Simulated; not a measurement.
## The substitutional impurity Cr_Si in SiO2 (P3_121) at charge −1

One charge state (−1) of a substitutional impurity in SiO2 (P3_121), run in a cell of 72 host atoms with 1 Si taken out and 1 Cr put in.

Method: plane-wave PAW DFT, r2SCAN; relaxation and single points of a defect supercell at fixed charge in a uniform background.

### Step 1. Set-up

The cell holds 72 atoms: 23 Si, 48 O and 1 Cr. Its edges and angles: a = 9.842 Å, b = 9.842 Å, c = 10.833 Å, α = 90.0°, β = 90.0°, γ = 120.0°. It derives from SiO2 (space group P3_121). Nearest the centre at fractional (0.266, 0.266, 0.500): Cr10 at 0.00 Å, O9 at 1.61 Å, O14 at 1.61 Å, O16 at 1.62 Å, O4 at 1.62 Å, Si30 at 3.06 Å, Si38 at 3.06 Å, Si12 at 3.06 Å. The cell carries charge −1.

The host's dielectric constants go in as inputs: (2.49, 2.49, 2.52) for the electrons alone, (4.64, 4.64, 4.86) with the ions, computed on the host (DFPT, PBEsol, on the r2SCAN cell), and a cell off the functional's own equilibrium shifts the ionic part.

The cell's shortest repeat is 9.8 Å.

Spin is on, and the cell's moment is fixed at 1 μB.

### Step 2. Relaxing the atoms, r2SCAN

Each atom starts 0.05 Å or so off its site in a random direction: a symmetric start keeps its symmetry, and would miss off-centre moves and Jahn–Teller distortions. Forces are taken at one point at (¼, ¼, ¼). The cell holds 1 electron more than the neutral one, with a uniform background that keeps it neutral on the whole. The electron count is odd, so at least one spin is unpaired; this run locks the moment at 1 μB.

File qm1_M1.relax/input.yaml:

```yaml
crystal:
  lattice:
    - [9.84220413, 0.0, 0.0]
    - [-4.92110207, 8.52359881, 0.0]
    - [0.0, 0.0, 10.83306953]
  atoms:
    - { symbol: Si, position: [0.26551436, 0.26551436, 0.0] }
    - { symbol: Si, position: [0.0, 0.23448564, 0.33333333] }
    - { symbol: Si, position: [0.23448564, 0.0, 0.16666667] }
    - { symbol: O, position: [0.13451903, 0.2066065, 0.39229212] }
    - { symbol: O, position: [0.2933935, 0.42791253, 0.05895878] }
    - { symbol: O, position: [0.07208747, 0.36548097, 0.22562545] }
    - { symbol: O, position: [0.2066065, 0.13451903, 0.10770788] }
    - { symbol: O, position: [0.36548097, 0.07208747, 0.27437455] }
    - { symbol: O, position: [0.42791253, 0.2933935, 0.44104122] }
    - { symbol: Cr, position: [0.26551436, 0.26551436, 0.5], spin: 1.0 }
    - { symbol: Si, position: [0.0, 0.23448564, 0.83333333] }
    - { symbol: Si, position: [0.23448564, 0.0, 0.66666667] }
    - { symbol: O, position: [0.13451903, 0.2066065, 0.89229212] }
    - { symbol: O, position: [0.2933935, 0.42791253, 0.55895878] }
    - { symbol: O, position: [0.07208747, 0.36548097, 0.72562545] }
    - { symbol: O, position: [0.2066065, 0.13451903, 0.60770788] }
    - { symbol: O, position: [0.36548097, 0.07208747, 0.77437455] }
    - { symbol: O, position: [0.42791253, 0.2933935, 0.94104122] }
    - { symbol: Si, position: [0.26551436, 0.76551436, 0.0] }
    - { symbol: Si, position: [0.0, 0.73448564, 0.33333333] }
    - { symbol: Si, position: [0.23448564, 0.5, 0.16666667] }
    - { symbol: O, position: [0.13451903, 0.7066065, 0.39229212] }
    - { symbol: O, position: [0.2933935, 0.92791253, 0.05895878] }
    - { symbol: O, position: [0.07208747, 0.86548097, 0.22562545] }
    - { symbol: O, position: [0.2066065, 0.63451903, 0.10770788] }
    - { symbol: O, position: [0.36548097, 0.57208747, 0.27437455] }
    - { symbol: O, position: [0.42791253, 0.7933935, 0.44104122] }
    - { symbol: Si, position: [0.26551436, 0.76551436, 0.5] }
    - { symbol: Si, position: [0.0, 0.73448564, 0.83333333] }
    - { symbol: Si, position: [0.23448564, 0.5, 0.66666667] }
    - { symbol: O, position: [0.13451903, 0.7066065, 0.89229212] }
    - { symbol: O, position: [0.2933935, 0.92791253, 0.55895878] }
    - { symbol: O, position: [0.07208747, 0.86548097, 0.72562545] }
    - { symbol: O, position: [0.2066065, 0.63451903, 0.60770788] }
    - { symbol: O, position: [0.36548097, 0.57208747, 0.77437455] }
    - { symbol: O, position: [0.42791253, 0.7933935, 0.94104122] }
    - { symbol: Si, position: [0.76551436, 0.26551436, 0.0] }
    - { symbol: Si, position: [0.5, 0.23448564, 0.33333333] }
    - { symbol: Si, position: [0.73448564, 0.0, 0.16666667] }
    - { symbol: O, position: [0.63451903, 0.2066065, 0.39229212] }
    - { symbol: O, position: [0.7933935, 0.42791253, 0.05895878] }
    - { symbol: O, position: [0.57208747, 0.36548097, 0.22562545] }
    - { symbol: O, position: [0.7066065, 0.13451903, 0.10770788] }
    - { symbol: O, position: [0.86548097, 0.07208747, 0.27437455] }
    - { symbol: O, position: [0.92791253, 0.2933935, 0.44104122] }
    - { symbol: Si, position: [0.76551436, 0.26551436, 0.5] }
    - { symbol: Si, position: [0.5, 0.23448564, 0.83333333] }
    - { symbol: Si, position: [0.73448564, 0.0, 0.66666667] }
    - { symbol: O, position: [0.63451903, 0.2066065, 0.89229212] }
    - { symbol: O, position: [0.7933935, 0.42791253, 0.55895878] }
    - { symbol: O, position: [0.57208747, 0.36548097, 0.72562545] }
    - { symbol: O, position: [0.7066065, 0.13451903, 0.60770788] }
    - { symbol: O, position: [0.86548097, 0.07208747, 0.77437455] }
    - { symbol: O, position: [0.92791253, 0.2933935, 0.94104122] }
    - { symbol: Si, position: [0.76551436, 0.76551436, 0.0] }
    - { symbol: Si, position: [0.5, 0.73448564, 0.33333333] }
    - { symbol: Si, position: [0.73448564, 0.5, 0.16666667] }
    - { symbol: O, position: [0.63451903, 0.7066065, 0.39229212] }
    - { symbol: O, position: [0.7933935, 0.92791253, 0.05895878] }
    - { symbol: O, position: [0.57208747, 0.86548097, 0.22562545] }
    - { symbol: O, position: [0.7066065, 0.63451903, 0.10770788] }
    - { symbol: O, position: [0.86548097, 0.57208747, 0.27437455] }
    - { symbol: O, position: [0.92791253, 0.7933935, 0.44104122] }
    - { symbol: Si, position: [0.76551436, 0.76551436, 0.5] }
    - { symbol: Si, position: [0.5, 0.73448564, 0.83333333] }
    - { symbol: Si, position: [0.73448564, 0.5, 0.66666667] }
    - { symbol: O, position: [0.63451903, 0.7066065, 0.89229212] }
    - { symbol: O, position: [0.7933935, 0.92791253, 0.55895878] }
    - { symbol: O, position: [0.57208747, 0.86548097, 0.72562545] }
    - { symbol: O, position: [0.7066065, 0.63451903, 0.60770788] }
    - { symbol: O, position: [0.86548097, 0.57208747, 0.77437455] }
    - { symbol: O, position: [0.92791253, 0.7933935, 0.94104122] }
  host:
    repeats: [2, 2, 2]
    atoms:
      - { symbol: Si, position: [0.53102872, 0.53102872, 0.0] }
      - { symbol: Si, position: [0.0, 0.46897128, 0.66666667] }
      # ... 7 more atoms of the perfect host
total_charge: -1
basis:
  ecutwfc: 500
  xc_grid: 2
hamiltonian:
  xc: r2scan
  pseudopotentials: { kind: paw, paw: { folder: soft_1 } }
kpoints:
  mp_grid: { grid: [1, 1, 1], shift: [0.25, 0.25, 0.25] }
magnetization:
  spin_polarized: true
  initial_magnetization: 1
  spin_locking: { lock_magnetization: hard }
scf:
  occupations: { method: fixed }
  max_iter: 80
output:
  forces: true
  charged_corrections:
    epsilon: [2.49, 2.49, 2.52]
    static_epsilon: [4.64, 4.64, 4.86]
    defect_position: [0.265514, 0.265514, 0.5]
relax:
  f_tol: 0.02
  max_steps: 80
  random_displacement: { amplitude: 0.05, seed: 2076 }
checkpoint:
  write: "../qm1_M1.relax.run"
  compress: false
  write_wavefunctions: true
  write_every: 100000
```

Command:

```
> dft run input.yaml --threads 4 --pin off --max-ram 15073MiB --backend cpu --events-out ev --progress --plain --runs-dir out
```

Numbers of over 12 decimals in the logs are rounded to 6 here.

What it wrote:

```text
[... repeated set-up lines and file paths are left out, and long positions are rounded to six places ...]
Warning: This run holds its total moment fixed (magnetization.spin_locking.lock_magnetization: hard) and mixes its density by anderson or broyden (scf.mixing.algorithm, typed or taken by auto). [...]
Engine: dft, aarch64-unknown-linux-gnu
Pseudopotentials: kind: paw
Pseudopotential: Si, paw, valence charge 4, recommended cutoff 500 eV (meta_gga), soft_1/Si.paw
Pseudopotential: O, paw, valence charge 6, recommended cutoff 500 eV (meta_gga), soft_1/O.paw
Pseudopotential: Cr, paw, valence charge 14, recommended cutoff 500 eV (meta_gga), soft_1/Cr.paw
Functional definition: r2SCAN
  parameter k0 = 0.174
  parameter k1 = 0.065
  parameter a1 = 4.9479
  exchange = r2scan_x(k0 = k0, k1 = k1, a1 = a1)
  correlation = r2scan_c
Crystal: 72 atoms, lattice volume = 908.797 Å³
Basis set: ecut = 500 eV, 23025 PW (Γ), exchange–correlation on 144×144×160 points (8 copies of the dense FFT grid, shifted against one another)
Bands: 270, of which v1, the nominal top of the filled ones, is band 198 counted from 1 (197 counted from 0)
Symmetry: 1 space group operations
k-points: 1
Non-local potential: Si, projectors of the file, l = 0: 2, l = 1: 2, l = 2: 1
Non-local potential: O, projectors of the file, l = 0: 2, l = 1: 2, l = 2: 1
Non-local potential: Cr, projectors of the file, l = 0: 3, l = 1: 2, l = 2: 3, l = 3: 1
PAW form: soft (Blöchl's): semilocal exchange-correlation on the pseudo side does not see the compensation charge
PAW frozen core: Si, regenerated for the run's functional (the file was generated under x = pbe(κ = 0.804, μ = 0.219515), c = pbe(β = 0.066725))
PAW frozen core: O, regenerated for the run's functional (the file was generated under x = pbe(κ = 0.804, μ = 0.219515), c = pbe(β = 0.066725))
PAW frozen core: Cr, regenerated for the run's functional (the file was generated under x = pbe(κ = 0.804, μ = 0.219515), c = pbe(β = 0.066725))
PAW one-centre angular grid: Si, 302 points (default); XC on 160 Gauss nodes
PAW one-centre angular grid: O, 302 points (default); XC on 160 Gauss nodes
PAW one-centre angular grid: Cr, 590 points (default); XC on 160 Gauss nodes
Initial density: superposition of atomic densities (chi_scale 0.1, normalization cell, long waves kept (reshape's long-wave potential 0.48 eV rms))
Starting moments: Σ|m| = 1 μB on 1 of 72 sites
Initial wavefunctions: pseudopotential atomic-orbital guess
Functional: x = r2scan, c = r2scan; τ floored in thin density (d = 2e-4 eV/Å³)
SCF iter   1: F=—  HF=-45479.290553 eV  |F-HF|=—  |Δ(HF+E_count)|=         —  Δρ=6.45e-2 (↑6.41e-2 ↓6.45e-2)  dr2=1.52e2  dr2_τ=3.96e0  dr2_m=1.91e-1  M=1.000 μB ∫|m|=1.111 μB  β_m=1.20  ethr=3.10e-3  ⟨swp⟩=4.0  Hψ=1750  notcnv=0  defer=138
preconditioner: auto → Resta (q_TF=auto, 2.375 Å⁻¹)  ε∞=2.7  [insulator: Δε(μ)=0.039 eV  Ē_g=18.720 eV  n_scr=212 (ndim 8)  ℏωp=24.2 eV  f_vac=0.005  ε∞_Penn≈2.7]
spin=Collinear: Resta preconditioning applied to the charge; magnetization (m = ρ↑ − ρ↓) channel mixes plain (no charge-response kernel on spin).
SCF iter   2: F=—  HF=-45450.511453 eV  |F-HF|=—  |Δ(HF+E_count)|=    2.88e1  Δρ=3.27e-2 (↑3.27e-2 ↓3.27e-2)  dr2=4.03e1  dr2_τ=3.89e-1  dr2_m=7.81e-3  M=1.000 μB ∫|m|=1.112 μB  β_m=1.20  ethr=3.10e-3  ⟨swp⟩=4.0  Hψ=975  notcnv=0  defer=139  κ⁻¹=1.0e0(r=1)
SCF iter   3: F=—  HF=-45447.140583 eV  |F-HF|=—  |Δ(HF+E_count)|=    3.37e0  Δρ=1.67e-2 (↑1.67e-2 ↓1.67e-2)  dr2=5.66e0  dr2_τ=1.07e-1  dr2_m=3.61e-3  M=1.000 μB ∫|m|=1.110 μB  β_m=1.20  ethr=3.10e-3  ⟨swp⟩=3.5  Hψ=948  notcnv=0  defer=141  κ⁻¹=7.6e-2(r=2)
SCF iter   4: F=—  HF=-45447.971931 eV  |F-HF|=—  |Δ(HF+E_count)|=   8.31e-1  Δρ=2.19e-2 (↑1.07e-2 ↓2.19e-2)  dr2=6.62e0  dr2_τ=8.56e-2  dr2_m=7.83e-1  M=1.000 μB ∫|m|=2.792 μB  β_m=1.20  ethr=1.43e-3  ⟨swp⟩=2.0  Hψ=570  notcnv=0  defer=136  κ⁻¹=7.2e-2(r=3)
SCF iter   5: F=—  HF=-45447.808961 eV  |F-HF|=—  |Δ(HF+E_count)|=   1.63e-1  Δρ=1.14e-2 (↑8.87e-3 ↓1.14e-2)  dr2=2.08e0  dr2_τ=3.60e-2  dr2_m=1.34e-1  M=1.000 μB ∫|m|=1.180 μB  β_m=1.20  ethr=1.43e-3  ⟨swp⟩=3.0  Hψ=1169  notcnv=0  defer=136  κ⁻¹=6.1e-3(r=4)
SCF iter   6: F=—  HF=-45448.122002 eV  |F-HF|=—  |Δ(HF+E_count)|=   3.13e-1  Δρ=7.57e-3 (↑2.19e-3 ↓7.57e-3)  dr2=8.71e-1  dr2_τ=9.78e-3  dr2_m=1.01e-1  M=1.000 μB ∫|m|=1.250 μB  β_m=1.20  ethr=5.27e-4  ⟨swp⟩=2.0  Hψ=692  notcnv=0  defer=139  κ⁻¹=8.9e-4(r=5)
SCF iter   7: F=—  HF=-45448.209119 eV  |F-HF|=—  |Δ(HF+E_count)|=   8.71e-2  Δρ=1.36e-2 (↑1.65e-3 ↓1.36e-2)  dr2=2.92e0  dr2_τ=2.15e-2  dr2_m=3.87e-1  M=1.000 μB ∫|m|=2.844 μB  β_m=1.20  ethr=2.21e-4  ⟨swp⟩=3.0  Hψ=819  notcnv=0  defer=141  κ⁻¹=8.6e-4(r=6)
SCF iter   8: F=—  HF=-45448.174157 eV  |F-HF|=—  |Δ(HF+E_count)|=   3.50e-2  Δρ=1.12e-2 (↑7.99e-4 ↓1.12e-2)  dr2=1.99e0  dr2_τ=1.41e-2  dr2_m=2.52e-1  M=1.000 μB ∫|m|=2.742 μB  β_m=1.20  ethr=2.21e-4  ⟨swp⟩=2.0  Hψ=561  notcnv=0  defer=141  κ⁻¹=1.2e-4(r=7)
SCF iter   9: F=—  HF=-45448.204717 eV  |F-HF|=—  |Δ(HF+E_count)|=   3.06e-2  Δρ=8.39e-3 (↑5.58e-4 ↓8.39e-3)  dr2=1.00e0  dr2_τ=8.54e-3  dr2_m=1.52e-1  M=1.000 μB ∫|m|=1.259 μB  β_m=1.20  ethr=2.21e-4  ⟨swp⟩=2.5  Hψ=418  notcnv=0  defer=141  κ⁻¹=8.7e-5(r=8)
[...]
relax step  12: F+E_penalty+E_count = -45455.42217891 eV  Δ(F+E_penalty+E_count) = -2.647e-5 eV  max|allowed force component| = 1.925e-2 eV/Å  Δτ_max = 0.0000 Å  (9 SCF iters, accepted)
[...]
relax step  13: F+E_penalty+E_count = -45455.42260092 eV  Δ(F+E_penalty+E_count) = -4.220e-4 eV  max|allowed force component| = 1.345e-2 eV/Å  Δτ_max = 0.0169 Å  (18 SCF iters, accepted)
NSCF: frozen V_eff on 1 k-points
the band table was solved once a step of the walk had ended and its energy, with any forces and stress, was formed, with the checks that follow a solve (2913 applications of the Hamiltonian). They found nothing against the state; [...]
iter 1 solved again at ethr=3.90e-12 eV; its pass at ethr=3.10e-3 eV (dr2=1.54e-8 eV) is discarded
SCF iter   1: F=—  HF=-45455.422601 eV  |F-HF|=—  |Δ(HF+E_count)|=         —  Δρ=1.54e-6 (↑1.09e-6 ↓1.54e-6)  dr2=1.54e-8  dr2_τ=4.42e-10  dr2_m=3.55e-9  M=1.000 μB ∫|m|=1.715 μB  β_m=1.20  ethr=3.90e-12  ⟨swp⟩=2.0  Hψ=1891  notcnv=0
SCF iter   2: F=-45455.422601 eV  HF=-45455.422601 eV  |F-HF|=8.24e-8  |Δ(HF+E_count)|=   4.45e-8  Δρ=1.13e-6 (↑9.76e-7 ↓1.13e-6)  dr2=1.01e-8  dr2_τ=2.81e-10  dr2_m=1.84e-9  M=1.000 μB ∫|m|=1.715 μB  ethr=3.90e-12  ⟨swp⟩=3.0  Hψ=1338  notcnv=0
SCF 14 converged in 2 iterations: F = -45455.422601 eV  dr2 = 1.01e-8
NSCF: frozen V_eff on 1 k-points
the band table was solved once a step of the walk had ended and its energy, with any forces and stress, was formed, with the checks that follow a solve (1880 applications of the Hamiltonian). They found nothing against the state; [...]
SCF converged after 2 iterations
Stability not checked: this state was not tested for a lower state beside it, because the mixer in use, unlike msr1, does not test its closes by its own steps (another_mixer; see scf.mixing.algorithm and scf.lower_state_search)
Magnetization: 1.0000 μB (198.0000 up, 197.0000 down)
Absolute magnetization: 1.9689 μB (∫|ρ↑−ρ↓|, with the PAW one-centre terms)
Spin contamination: 0.8535 ħ² per cell (⟨S²⟩ above its minimum at these occupations)
Per-site moments (μB) at R_I (Å): [(-6.5249858623264795e-6, 0.665356), (-0.000520453, 0.655291), (2.4713432566416326e-5, 0.664220), [... 69 left out ...]
Free energy (F): -45455.422601 eV
Harris-Foulkes:  -45455.422601 eV  (|F-HF|=8.24e-8)
Internal energy: -45455.422601 eV  (E = F + TS)
E sigma→0 (E₀):  -45455.422601 eV
Fermi energy:    6.627383 (↑ 5.754286, ↓ 6.627383) eV
--- Per-component energies (eV) ---
  E_band       = -2225.269234
  E_kinetic    = 9661.876675
  E_local      = -25717.380979  (includes V_loc(G=0)·N_el)
  E_nonlocal   = 3021.381695
  E_hartree    = 9651.767183
  E_xc         = -4786.565642
  E_vxc        = -6343.242123  (∫ρ·V_xc dr)
  E_paw        = -21115.094969  (= ΣΔE_a)
  E_vpaw       = -2549.420558  (= ΣTr[D̂ρ^β])
  E_aug_tail   = 0.013950  (compensation charges beyond the density's cutoff)
  E_vtau       = 397.967737  (kinetic-family band-sum trace: ∫τ·v_τ [+ j·A + Jᵃ·Aᵃ] dr)
  E_ewald      = -16167.857052
  E_core_change = -3.563462  (= ΣΔE_core)
  E_smearing   = -0.000000  (= −TS)
  E_closure    = -0.000000  (closes the sum)
  E_deformation_potential = -11.935281  (in the stress; not in F)
  Σ components = -45455.422601   (vs F -45455.422601, Δ=0.00e0)
--- Forces (eV/Å), atoms counted from 1 ---
  atom   1  Si    -0.00147455     0.00166847    -0.00180053
  atom   2  Si    -0.00433150     0.00022512    -0.00117370
  [... 1 atom left out ...]
  atom   4  O      0.00268764     0.00335647     0.00232140
  [... 4 atoms left out ...]
  atom   9  O      0.01055104     0.00185385    -0.00496961
  atom  10  Cr    -0.00703753    -0.00833737     0.01260538
  [... 1 atom left out ...]
  atom  12  Si     0.00508904    -0.00433051     0.00497828
  [... 1 atom left out ...]
  atom  14  O     -0.01275054     0.00222061     0.00781078
  [... 1 atom left out ...]
  atom  16  O     -0.00069697     0.00658345    -0.00346441
  [... 13 atoms left out ...]
  atom  30  Si     0.01235783    -0.00603544    -0.01343755
  [... 1 atom left out ...]
  atom  32  O      0.00102801    -0.00517511    -0.00839286
  [... 5 atoms left out ...]
  atom  38  Si     0.00597730    -0.00607739     0.00470853
  [... 34 atoms left out ...]
  max |Σ_I F_I| component: 1.36e-3 eV/Å
--- Charged-cell corrections in eV (Makov–Payne, q = -1.000 e, ε = [4.640, 4.640, 4.860]) ---
  F (periodic)     = -45455.422601  (uncorrected; the corrections below are reported, never added to it)
  E_corr1          = +0.447975  (monopole, q²α_M/2ε̄L, of the cell on which ε is isotropic)
  F Makov-Payne    = -45454.974626  (F + E_corr1; no measured alignment; for a localised charge, not one spread in a band: unchecked)
  no potential alignment in this run, which stands beside a crystal: run the host's input off dft write-host-input, and read the two finished runs by dft place-levels (neither reads a slab, a wire or a sheet, whose cell leaves a vacuum)
--- Band table (eV) ---
  k-point 0 ↑: bands = ["-68.9041", "-39.8506", "-39.2235", "-38.3962", [... 262 left out ...] "14.8834", "14.9322", "14.9669", "15.0623"]
  k-point 0 ↓: bands = ["-67.7268", "-38.2341", "-38.1202", "-37.5347", [... 262 left out ...] "14.8896", "14.9344", "14.9737", "15.0657"]
--- Relaxed structure (13 steps of the walk, 11 accepted, 0 SCFs on fresh bases) ---
  F+E_penalty+E_count = -45455.42260092 eV   max|allowed force component| = 1.345e-2 eV/Å
  atoms:
    - { symbol: Si, position: [0.271020, 0.271826, -0.000326] }
    - { symbol: Si, position: [0.007521, 0.228094, 0.327212] }
    [... 1 atom left out ...]
    - { symbol: O, position: [0.147157, 0.199190, 0.364477] }
    [... 4 atoms left out ...]
    - { symbol: O, position: [0.459575, 0.300558, 0.440143] }
    - { symbol: Cr, position: [0.274915, 0.277666, 0.502873] }
    [... 1 atom left out ...]
    - { symbol: Si, position: [0.227144, 0.005625, 0.672514] }
    [... 1 atom left out ...]
    - { symbol: O, position: [0.304147, 0.465952, 0.559787] }
    [... 1 atom left out ...]
    - { symbol: O, position: [0.194654, 0.142787, 0.634318] }
    [... 13 atoms left out ...]
    - { symbol: Si, position: [0.232397, 0.515930, 0.669588] }
    [... 1 atom left out ...]
    - { symbol: O, position: [0.286230, 0.941674, 0.556894] }
    [... 5 atoms left out ...]
    - { symbol: Si, position: [0.512495, 0.232199, 0.330259] }
    [... 34 atoms left out ...]
```

Run time: 27 min. Hardware: 4 threads of Arm Neoverse V2, shared host; peak memory 3.7 GiB; 1.8 h of CPU time.

Step by step:

```
step  energy less that of the first step (eV)  largest force component (eV/Å)
   1                                   0.0000                          8.5864
   2                                  -4.2694                          4.9099
   3                                  -6.7197                          1.4920
   4                                  -7.0713                          1.0377
   5                                  -7.0654                          0.7815
   6                                  -7.1571                          0.2532
   7                                  -7.1225                          1.3596
   8                                  -7.1656                          0.0491
   9                                  -7.1669                          0.1107
  10                                  -7.1680                          0.0608
  11                                  -7.1689                          0.0153
  12                                  -7.1690                          0.0192
  13                                  -7.1694                          0.0135
```

Relaxation steps 5, 7 were tried and not accepted.

The atoms that moved most (Å, from the sites as typed, ahead of the random displacement, the mean shift of all atoms taken out):

```
atom      dx      dy      dz  length
  O4   0.162  -0.070  -0.299   0.348
 O16  -0.157   0.064   0.290   0.336
 O14  -0.080   0.318   0.011   0.328
  O9   0.278   0.055  -0.008   0.283
 O34  -0.142   0.166   0.132   0.256
 O40   0.198  -0.036  -0.135   0.242
 O35  -0.151   0.067   0.118   0.203
 O42   0.118  -0.093  -0.109   0.186
```

The largest force component ends at 0.0135 eV/Å, within the tolerance of 0.02 eV/Å. The energy fell by 7.17 eV, counted from the randomly displaced start.

Neighbours of Cr10 at the end:

```
atom  distance (Å)
 O14         1.834
 O16         1.834
  O9         1.846
  O4         1.859
 Si2         3.082
Si12         3.084
Si30         3.149
Si38         3.195
```

(Continued in part 2 of 2.)

[Logs are printed without paths, hosts, clocks, repeated set-up lines and the standing remarks that a program may print on its own settings, such as how far it seeks lower states.]

[Hosts, paths, dates, database ids (printed as entryN), source tags and the programs' standing remarks are cut or masked in the printed files.]

[A defect's name tells the site on which it was built; relaxed atoms can leave that site.]

[For some hosts the program warned that the k-mesh of the response run may be too coarse for force constants and the static dielectric constant; such warnings are not shown here.]
